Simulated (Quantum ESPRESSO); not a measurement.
# Monolayer CaHI: surface electronic structure, part 9 of 10

Wanted: the bands by layer, the work function or ionisation potential, and valence spectra of monolayer CaHI.

Quantum ESPRESSO 7.5; DFT, PBEsol, plane waves, ultrasoft GBRV pseudopotentials, scalar-relativistic (the session's first sound run).

So far. Step 2 (The crystal that the slab is cut from): At this level the gap is 3.22 eV on the k-mesh of the self-consistent run, which can miss the band edges.

## 11. With LDA: self-consistent run

This step: DFT, LDA, plane waves, ultrasoft GBRV pseudopotentials, scalar-relativistic (Quantum ESPRESSO 7.5).

The run is repeated with LDA on the same cell, to see how much the levels hang on the functional.

scf.in

```
&control
  calculation = 'scf'
  prefix = 'pes'
  outdir = './tmp'
  pseudo_dir = './pp'
  tprnfor = .true.
/
&system
  ibrav = 0
  nat = 6
  ntyp = 3
  ecutwfc = 40.0
  ecutrho = 200.0
  occupations = 'smearing'
  nbnd = 27
  smearing = 'fd'
  degauss = 0.00147
/
&electrons
  conv_thr = 3.6e-08
  mixing_beta = 0.3
  electron_maxstep = 120
  mixing_mode = 'local-TF'
/
ATOMIC_SPECIES
I 126.9045 i_lda_v1.uspp.F.UPF
Ca 40.0780 ca_lda_v1.uspp.F.UPF
H 1.0080 h_lda_v1.4.uspp.F.UPF
CELL_PARAMETERS angstrom
 3.917531660 0.000000000 0.000000000
 0.000000000 3.917531660 0.000000000
 0.000000000 0.000000000 20.811650000
ATOMIC_POSITIONS crystal
I 0.500000000 0.000000000 0.631360850
Ca 0.000000000 0.500000000 0.556918770
H 0.500000000 0.500000000 0.500000000
H 0.000000000 0.000000000 0.500000000
Ca 0.500000000 0.000000000 0.443081230
I 0.000000000 0.500000000 0.368639150
K_POINTS automatic
8 8 1 0 0 0
```

Started as:

```sh
$ OMP_NUM_THREADS=1 mpirun -n 4 pw.x -nk 4 -in scf.in > scf.out
```

What it wrote:

```text
[banner, memory and clock lines left out]
Program PWSCF v.7.5 starts

          URL

     Message from routine setup:
     using ibrav=0 with symmetry is DISCOURAGED, use correct ibrav instead

     G-vector sticks info

     bravais-lattice index     =            0
     lattice parameter (alat)  =       7.4031  a.u.
     unit-cell volume          =    2155.4013 (a.u.)^3
     number of atoms/cell      =            6
     number of atomic types    =            3
     number of electrons       =        36.00
     number of Kohn-Sham states=           27
     kinetic-energy cutoff     =      40.0000  Ry
     charge density cutoff     =     200.0000  Ry
     scf convergence threshold =      3.6E-08
     mixing beta               =       0.3000
     number of iterations used =            8  local-TF  mixing
     Exchange-correlation=  SLA  PZ   NOGX NOGC
                           (   1   1   0   0   0   0   0)

     celldm(1)=   7.403062  celldm(2)=   0.000000  celldm(3)=   0.000000
     celldm(4)=   0.000000  celldm(5)=   0.000000  celldm(6)=   0.000000

     crystal axes: (cart. coord. in units of alat)
               a(1) = (   1.000000   0.000000   0.000000 )
               a(2) = (   0.000000   1.000000   0.000000 )
               a(3) = (   0.000000   0.000000   5.312440 )

     reciprocal axes: (cart. coord. in units 2 pi/alat)
               b(1) = (  1.000000  0.000000  0.000000 )
               b(2) = (  0.000000  1.000000  0.000000 )
               b(3) = (  0.000000  0.000000  0.188237 )

     PseudoPot. # 1 for I  read from file:
     ./pp/i_lda_v1.uspp.F.UPF
     Pseudo is Ultrasoft + core correction, Zval =  7.0
     Generated by new atomic code, or converted to UPF format
     Using radial grid of  893 points,  6 beta functions with:
                l(1) =   0
                l(2) =   0
                l(3) =   1
                l(4) =   1
                l(5) =   2
                l(6) =   2
     Q(r) pseudized with  8 coefficients,  rinner =    1.500   1.500   1.500
                                                       1.500   1.500

     PseudoPot. # 2 for Ca read from file:
     ./pp/ca_lda_v1.uspp.F.UPF
     Pseudo is Ultrasoft + core correction, Zval = 10.0
     Generated by new atomic code, or converted to UPF format
     Using radial grid of  845 points,  6 beta functions with:
                l(1) =   0
                l(2) =   0
                l(3) =   1
                l(4) =   1
                l(5) =   2
                l(6) =   2
     Q(r) pseudized with  8 coefficients,  rinner =    1.500   1.500   1.500
                                                       1.500   1.500

     PseudoPot. # 3 for H  read from file:
     ./pp/h_lda_v1.4.uspp.F.UPF
     Pseudo is Ultrasoft, Zval =  1.0
     Generated by new atomic code, or converted to UPF format
     Using radial grid of  615 points,  2 beta functions with:
                l(1) =   0
                l(2) =   0
     Q(r) pseudized with  8 coefficients,  rinner =    0.700

     atomic species   valence    mass     pseudopotential
     I                 7.00   126.90450     I ( 1.00)
     Ca               10.00    40.07800     Ca( 1.00)
     H                 1.00     1.00800     H ( 1.00)

     16 Sym. Ops., with inversion, found ( 8 have fractional translation)

   Cartesian axes

     site n.     atom                  positions (alat units)
         1        I      tau(   1) = (   0.5000000   0.0000000   3.3540663  )
         2        Ca     tau(   2) = (   0.0000000   0.5000000   2.9585973  )
         3        H      tau(   3) = (   0.5000000   0.5000000   2.6562198  )
         4        H      tau(   4) = (   0.0000000   0.0000000   2.6562198  )
         5        Ca     tau(   5) = (   0.5000000   0.0000000   2.3538422  )
         6        I      tau(   6) = (   0.0000000   0.5000000   1.9583732  )

     number of k points=    15  Fermi-Dirac smearing, width (Ry)=  0.0015
                       cart. coord. in units 2pi/alat
        k(    1) = (   0.0000000   0.0000000   0.0000000), wk =   0.0312500
        k(    2) = (   0.0000000   0.1250000   0.0000000), wk =   0.1250000
        k(    3) = (   0.0000000   0.2500000   0.0000000), wk =   0.1250000
        k(    4) = (   0.0000000   0.3750000   0.0000000), wk =   0.1250000
        k(    5) = (   0.0000000  -0.5000000   0.0000000), wk =   0.0625000
        k(    6) = (   0.1250000   0.1250000   0.0000000), wk =   0.1250000
        k(    7) = (   0.1250000   0.2500000   0.0000000), wk =   0.2500000
        k(    8) = (   0.1250000   0.3750000   0.0000000), wk =   0.2500000
        k(    9) = (   0.1250000  -0.5000000   0.0000000), wk =   0.1250000
        k(   10) = (   0.2500000   0.2500000   0.0000000), wk =   0.1250000
        k(   11) = (   0.2500000   0.3750000   0.0000000), wk =   0.2500000
        k(   12) = (   0.2500000  -0.5000000   0.0000000), wk =   0.1250000
        k(   13) = (   0.3750000   0.3750000   0.0000000), wk =   0.1250000
        k(   14) = (   0.3750000  -0.5000000   0.0000000), wk =   0.1250000
        k(   15) = (  -0.5000000  -0.5000000   0.0000000), wk =   0.0312500

     Dense  grid:   103085 G-vectors     FFT dimensions: (  36,  36, 180)

     Smooth grid:    73535 G-vectors     FFT dimensions: (  30,  30, 160)

     Check: negative core charge=   -0.000002

     Initial potential from superposition of free atoms

     starting charge      35.9903, renormalised to      36.0000

     negative rho (up, down):  9.889E-05 0.000E+00
     Starting wfcs are   30 randomized atomic wfcs

     per-process dynamical memory:    80.5 Mb

     Self-consistent Calculation

     iteration #  1     ecut=    40.00 Ry     beta= 0.30
     Davidson diagonalization with overlap
     ethr =  1.00E-02,  avg # of iterations =  2.5

     Threshold (ethr) on eigenvalues was too large:
     Diagonalizing with lowered threshold

     Davidson diagonalization with overlap
     ethr =  9.76E-04,  avg # of iterations =  1.1

     negative rho (up, down):  2.232E-07 0.000E+00

     total energy              =    -282.08449543 Ry
     estimated scf accuracy    <       0.37469377 Ry

     iteration #  2     ecut=    40.00 Ry     beta= 0.30
     Davidson diagonalization with overlap
     ethr =  1.04E-03,  avg # of iterations =  1.0

     total energy              =    -281.98808324 Ry
     estimated scf accuracy    <       0.26808868 Ry

     iteration #  3     ecut=    40.00 Ry     beta= 0.30
     Davidson diagonalization with overlap
     ethr =  7.45E-04,  avg # of iterations =  2.5

     total energy              =    -282.01982020 Ry
     estimated scf accuracy    <       0.03108418 Ry

     iteration #  4     ecut=    40.00 Ry     beta= 0.30
     Davidson diagonalization with overlap
     ethr =  8.63E-05,  avg # of iterations =  5.9

     total energy              =    -282.01482252 Ry
     estimated scf accuracy    <       0.01914340 Ry

     iteration #  5     ecut=    40.00 Ry     beta= 0.30
     Davidson diagonalization with overlap
     ethr =  5.32E-05,  avg # of iterations =  5.7

     total energy              =    -282.01617538 Ry
     estimated scf accuracy    <       0.00341247 Ry

     iteration #  6     ecut=    40.00 Ry     beta= 0.30
     Davidson diagonalization with overlap
     ethr =  9.48E-06,  avg # of iterations =  6.3

     total energy              =    -282.01577607 Ry
     estimated scf accuracy    <       0.00266626 Ry

     iteration #  7     ecut=    40.00 Ry     beta= 0.30
     Davidson diagonalization with overlap
     ethr =  7.41E-06,  avg # of iterations =  3.3

     total energy              =    -282.01585471 Ry
     estimated scf accuracy    <       0.00099919 Ry

     iteration #  8     ecut=    40.00 Ry     beta= 0.30
     Davidson diagonalization with overlap
     ethr =  2.78E-06,  avg # of iterations =  1.9

     negative rho (up, down):  3.904E-03 0.000E+00

     total energy              =    -282.01576554 Ry
     estimated scf accuracy    <       0.00082497 Ry

     iteration #  9     ecut=    40.00 Ry     beta= 0.30
     Davidson diagonalization with overlap
     ethr =  2.29E-06,  avg # of iterations =  6.1

     negative rho (up, down):  2.270E-03 0.000E+00

     total energy              =    -282.01582614 Ry
     estimated scf accuracy    <       0.00022099 Ry

     iteration # 10     ecut=    40.00 Ry     beta= 0.30
     Davidson diagonalization with overlap
     ethr =  6.14E-07,  avg # of iterations =  2.4

     negative rho (up, down):  5.473E-04 0.000E+00

     total energy              =    -282.01587917 Ry
     estimated scf accuracy    <       0.00005925 Ry

     iteration # 11     ecut=    40.00 Ry     beta= 0.30
     Davidson diagonalization with overlap
     ethr =  1.65E-07,  avg # of iterations =  4.0

     negative rho (up, down):  1.037E-04 0.000E+00

     total energy              =    -282.01588579 Ry
     estimated scf accuracy    <       0.00001070 Ry

     iteration # 12     ecut=    40.00 Ry     beta= 0.30
     Davidson diagonalization with overlap
     ethr =  2.97E-08,  avg # of iterations =  3.0

     negative rho (up, down):  6.550E-05 0.000E+00

     total energy              =    -282.01588722 Ry
     estimated scf accuracy    <       0.00000282 Ry

     iteration # 13     ecut=    40.00 Ry     beta= 0.30
     Davidson diagonalization with overlap
     ethr =  7.83E-09,  avg # of iterations =  2.4

     negative rho (up, down):  1.010E-04 0.000E+00

     total energy              =    -282.01588739 Ry
     estimated scf accuracy    <       0.00000048 Ry

     iteration # 14     ecut=    40.00 Ry     beta= 0.30
     Davidson diagonalization with overlap
     ethr =  1.33E-09,  avg # of iterations =  3.3

     negative rho (up, down):  1.120E-04 0.000E+00

     total energy              =    -282.01588748 Ry
     estimated scf accuracy    <       0.00000008 Ry

     iteration # 15     ecut=    40.00 Ry     beta= 0.30
     Davidson diagonalization with overlap
     ethr =  2.28E-10,  avg # of iterations =  3.1

     negative rho (up, down):  1.142E-04 0.000E+00

     End of self-consistent calculation

          k = 0.0000 0.0000 0.0000 (  9247 PWs)   bands (ev):

   -40.6029 -40.5755 -21.9887 -21.8563 -21.8535 -21.8535 -21.7823 -21.7823
   -13.5981 -13.5493  -5.8884  -3.8611  -2.7497  -2.2725  -2.2036  -2.2036
    -2.1738  -2.1738   1.6496   2.2702   2.8643   2.8766   2.8766   3.0518
     3.6724   3.8786   4.3487

          k = 0.0000 0.1250 0.0000 (  9243 PWs)   bands (ev):

   -40.6010 -40.5757 -21.9848 -21.8929 -21.8494 -21.8333 -21.7985 -21.7836
   -13.5408 -13.4981  -5.7869  -3.7714  -3.0573  -2.8146  -2.4256  -2.1819
    -2.1470  -2.1283   1.9074   2.1851   2.6463   2.7227   3.2073   3.5666
     3.6419   3.9954   4.4666

          k = 0.0000 0.2500 0.0000 (  9253 PWs)   bands (ev):

   -40.5959 -40.5765 -21.9792 -21.9396 -21.8382 -21.8321 -21.8268 -21.7878
   -13.3967 -13.3687  -5.5369  -3.9592  -3.6276  -3.5482  -2.6636  -2.1596
    -2.1284  -2.0867   2.0300   2.1812   2.5348   2.8738   3.6056   3.7535
     3.9444   4.2204   4.2720

          k = 0.0000 0.3750 0.0000 (  9201 PWs)   bands (ev):

   -40.5893 -40.5788 -21.9849 -21.9780 -21.8500 -21.8321 -21.8232 -21.7959
   -13.2430 -13.2307  -5.3348  -4.7807  -4.0185  -3.4557  -2.7840  -2.2976
    -2.0693  -2.0378   2.0622   2.2769   2.5794   3.2829   3.4023   3.6009
     4.0309   4.3618   4.7394

          k = 0.0000-0.5000 0.0000 (  9190 PWs)   bands (ev):

   -40.5832 -40.5832 -21.9925 -21.9925 -21.8438 -21.8438 -21.8081 -21.8081
   -13.1733 -13.1733  -5.2135  -5.2135  -3.7878  -3.7878  -2.5512  -2.5512
    -2.0323  -2.0323   2.1664   2.1664   2.9108   2.9108   3.6058   3.6058
     4.3353   4.3353   4.7052

          k = 0.1250 0.1250 0.0000 (  9245 PWs)   bands (ev):

   -40.5991 -40.5757 -21.9810 -21.8962 -21.8715 -21.8198 -21.8073 -21.7915
[...]
3.8698   4.0646   4.3880

          k = 0.1250 0.2500 0.0000 (  9227 PWs)   bands (ev):

[...]
4.1217   4.2613   4.5660

          k = 0.1250 0.3750 0.0000 (  9188 PWs)   bands (ev):

[...]
4.1937   4.3740   4.6000

          k = 0.1250-0.5000 0.0000 (  9184 PWs)   bands (ev):

[...]
4.3894   4.3896   4.7714

          k = 0.2500 0.2500 0.0000 (  9209 PWs)   bands (ev):

[...]
4.3247   4.6644   4.9404

          k = 0.2500 0.3750 0.0000 (  9215 PWs)   bands (ev):

[...]
4.0601   4.7155   4.9720

          k = 0.2500-0.5000 0.0000 (  9176 PWs)   bands (ev):

[...]
4.6433   4.6435   4.9744

          k = 0.3750 0.3750 0.0000 (  9182 PWs)   bands (ev):

[...]
-12.9900 -12.9844  -4.4594  -4.1877  -4.1856  -4.1003  -3.7562  -3.1631
    -3.1071  -2.6360   2.0464   2.2246   2.6780   3.4899   3.9737   4.0204
     4.1479   4.8063   4.9444

          k = 0.3750-0.5000 0.0000 (  9168 PWs)   bands (ev):

   -40.5782 -40.5782 -21.9713 -21.9713 -21.8902 -21.8902 -21.8376 -21.8376
   -12.9404 -12.9404  -4.4758  -4.4758  -4.0796  -4.0796  -3.4988  -3.4988
    -2.8866  -2.8866   1.9914   1.9914   3.0660   3.0660   4.1907   4.1908
     4.7243   4.7244   4.9098

          k =-0.5000-0.5000 0.0000 (  9188 PWs)   bands (ev):

   -40.5773 -40.5773 -21.9751 -21.9751 -21.8878 -21.8878 -21.8454 -21.8454
   -12.8968 -12.8968  -4.3661  -4.3661  -4.3099  -4.3099  -3.2968  -3.2968
    -3.1015  -3.1015   1.7849   1.7849   3.2687   3.2687   4.4919   4.4919
     4.8756   4.8756   4.9061

     the Fermi energy is    -0.5727 ev

!    total energy              =    -282.01588750 Ry
     estimated scf accuracy    <          5.9E-09 Ry
     smearing contrib. (-TS)   =       0.00000000 Ry
     internal energy E=F+TS    =    -282.01588750 Ry

     The total energy is F=E-TS. E is the sum of the following terms:
     one-electron contribution =    -924.74507001 Ry
     hartree contribution      =     464.69977217 Ry
     xc contribution           =    -119.95479784 Ry
     ewald contribution        =     297.98420818 Ry

     convergence has been achieved in  15 iterations

     negative rho (up, down):  1.142E-04 0.000E+00

     Forces acting on atoms (cartesian axes, Ry/au):

     atom    1 type  1   force =     0.00000000    0.00000000   -0.00261905
     atom    2 type  2   force =     0.00000000    0.00000000    0.00068492
     atom    3 type  3   force =     0.00000000    0.00000000    0.00000000
     atom    4 type  3   force =     0.00000000    0.00000000    0.00000000
     atom    5 type  2   force =     0.00000000    0.00000000   -0.00068492
     atom    6 type  1   force =     0.00000000    0.00000000    0.00261905

     Total force =     0.003828     Total SCF correction =     0.000098

     XML data file, charge density, pseudopotentials, collected wavefunctions

                                        0.00s GPU  (     306 calls)
```

Wall time 37 s (4 MPI ranks of Arm Neoverse V1, shared host).

Numbers from this step:

* free energy: -3837.0216 eV
* Fermi energy: -0.5727 eV
* gap on the k-mesh: 3.682 eV

## 12. With LDA: planar potential

pp.x writes the bare plus Hartree potential and average.x takes its planar mean, whose flat part in the vacuum is the vacuum level.

pp.in

```
&inputpp
  prefix = 'pes'
  outdir = './tmp'
  filplot = 'v.dat'
  plot_num = 11
/
```

average.in

```
1
v.dat
1.0
400
3
3.779
```

Started as:

```sh
$ OMP_NUM_THREADS=1 pp.x -in pp.in > pp.out
$ OMP_NUM_THREADS=1 average.x < average.in > average.out
```

What it wrote:

```text
[banner, memory and clock lines left out]
Program POST-PROC v.7.5 starts

          URL

     ./tmp/pes.save/

     IMPORTANT: XC functional enforced from input :
     Exchange-correlation= PZ
                           (   1   1   0   0   0   0   0)
     Any further DFT definition will be discarded
     Please, verify this is what you really want

     G-vector sticks info

     Check: negative core charge=   -0.000002

     negative rho (up, down):  1.142E-04 0.000E+00

     Calling punch_plot, plot_num =  11
     Writing data to file  v.dat
     Message from routine chdens:
     namelist plot not found or invalid, exiting
```

Wall time 2.3 s (1 MPI rank).

This step gave:

```yaml
ionisation_potential_upper_face: 6.638 eV
upper_vacuum_level_less_the_lowest_empty_level_kohn_sham_affinity: 2.957 eV
ionisation_potential_lower_face: 6.638 eV
```

The planar mean, electrostatic potential oscillates, so the rows of the table below give means over windows of 1 Å about each position, cut where the curve ends. Its maxima inside the range that stand out by 2 % of the span (Å: eV): 8.6: -3.00, 10.7: 0.753, 12.2: -3.00. Its minima: 7.7: -10.8, 9.2: -6.67, 11.6: -6.67, 13.1: -10.8.

From the valence-band maximum. Planar mean, electrostatic potential against z; means over each step:

z (Å), planar mean, electrostatic potential (eV) and a bar from the least value:
```
        0        6.6 ##############################
        1        6.6 ##############################
        2        6.6 ##############################
        3        6.6 ##############################
        4        6.6 ##############################
        5        6.6 ##############################
        6        6.1 #############################
        7       -1.5 ##############
        8       -8.0 ##
        9       -5.1 #######
       10       -0.6 ################
       11       -1.7 ##############
       12       -4.8 ########
       13       -8.8 
       14        1.1 ###################
       15        6.3 #############################
       16        6.6 ##############################
       17        6.6 ##############################
       18        6.6 ##############################
       19        6.6 ##############################
       20        6.6 ##############################
```

[end of part 9 of 10]

[Logs are printed without paths, hosts, clocks, repeated set-up lines and the standing remarks that a program may print on its own settings, such as how far it seeks lower states.]

[Hosts, paths, dates, database ids (printed as entryN), source tags and the programs' standing remarks are cut or masked in the printed files.]

[Maps of the electrostatic potential energy from the unnamed code leave out the sawtooth potential of an applied field or a dipole correction, so their vacuum need not be flat; work functions include it.]
